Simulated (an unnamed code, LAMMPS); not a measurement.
**What do other settings change for glassy 57SiO2-10Al2O3-10FeO-3MgO-10CaO-7Na2O-3TiO2 (mol %) (89 atoms)?**

Density of this cell: 2.84 g/cm³. The cell holds 89 atoms: 17 Si, 6 Al, 3 Fe, 1 Mg, 3 Ca, 4 Na, 1 Ti and 54 O. Its edges and angles: a = 10.452 Å, b = 10.452 Å, c = 10.452 Å, α = 90.0°, β = 90.0°, γ = 90.0°. 89 atoms (17 Si, 6 Al, 3 Fe, 1 Mg, 3 Ca, 4 Na, 1 Ti, 54 O) placed at random at 2.67 g/cm³, melted at 3000 K for 20 ps at fixed volume with the Buckingham and Coulomb pair potential of Guillot and Sator (Geochim. Cosmochim. Acta 71, 1249 (2007)) with the boron terms of Wang et al. (J. Non-Cryst. Solids 498, 294 (2018)). Quenched from 3000 K to 300 K at 20 K/ps and fixed volume, held 10 ps at zero pressure, then minimised at fixed cell.

Geometry: as built.

Reference run: Kohn-Sham DFT, PBE, PAW (set soft_2), plane waves (unnamed code), cutoff 420 eV, Γ point, fermi-dirac smearing of 0.05 eV, spin polarised, started with 3 parallel moments, ending at -12.0 μB in the cell.

| Item | Value |
| --- | --- |
| r.m.s. force component | 0.6673 eV/Å |
| pressure | 0.4807 GPa |
| SCF cycles | 47 |
| time | 1.8 min on 4 threads of Arm Neoverse V1, shared host |

**Question.** The same geometry is run again with each of these changes. How far do the results move, and how long does each run take?
- k-mesh 2×2×2
- cutoff 350 eV
- cutoff 200 eV

Each row is set against the plane-wave reference (Kohn-Sham DFT, PBE, PAW (set soft_2), plane waves; r.m.s. force component 0.667 eV/Å). Energies are set beside the reference only for runs with its functional, potentials and electron count. The program adds a Pulay correction for the finite basis to its stress, so pressure follows the cutoff otherwise than in a code without one. Times are for 4 threads of Arm Neoverse V1, shared host. The reference's time includes grids, which some other runs skip.

```tsv
run	Δ force, r.m.s. (meV/Å)	share of r.m.s. force (%)	Δ energy (meV/atom)	Δ pressure (GPa)	cycles	time	host memory (GiB)	moment (μB)
reference	-	-	-	-	47	1.8 min	2.6	-12.0
k-mesh 2×2×2	4.33	0.650	-1.09	0.0118	42	15 min	6.5	-12.0
cutoff 350 eV	7.12	1.07	51.4	-0.0394	41	71 s	2.0	-12.0
cutoff 200 eV	339	50.8	5007	3.80	45	44 s	1.2	-12.0
```

Among numerical settings the force difference runs from 4.3 meV/Å (k-mesh 2×2×2) to 339 meV/Å (cutoff 200 eV). In the spin-polarised runs the search for a state of lower energy was switched off. The run was spin polarised, started with 3 parallel moments, ending at -12.0 μB in the cell; that starting order needn't be the real material's, and it bears on forces, charges and levels. Without a Hubbard term or exact exchange, open shells on Fe are likely too delocalised.

[Logs are printed without paths, hosts, clocks, repeated set-up lines and the standing remarks that a program may print on its own settings, such as how far it seeks lower states.]

[Hosts, paths, dates, database ids (printed as entryN), source tags and the programs' standing remarks are cut or masked in the printed files.]
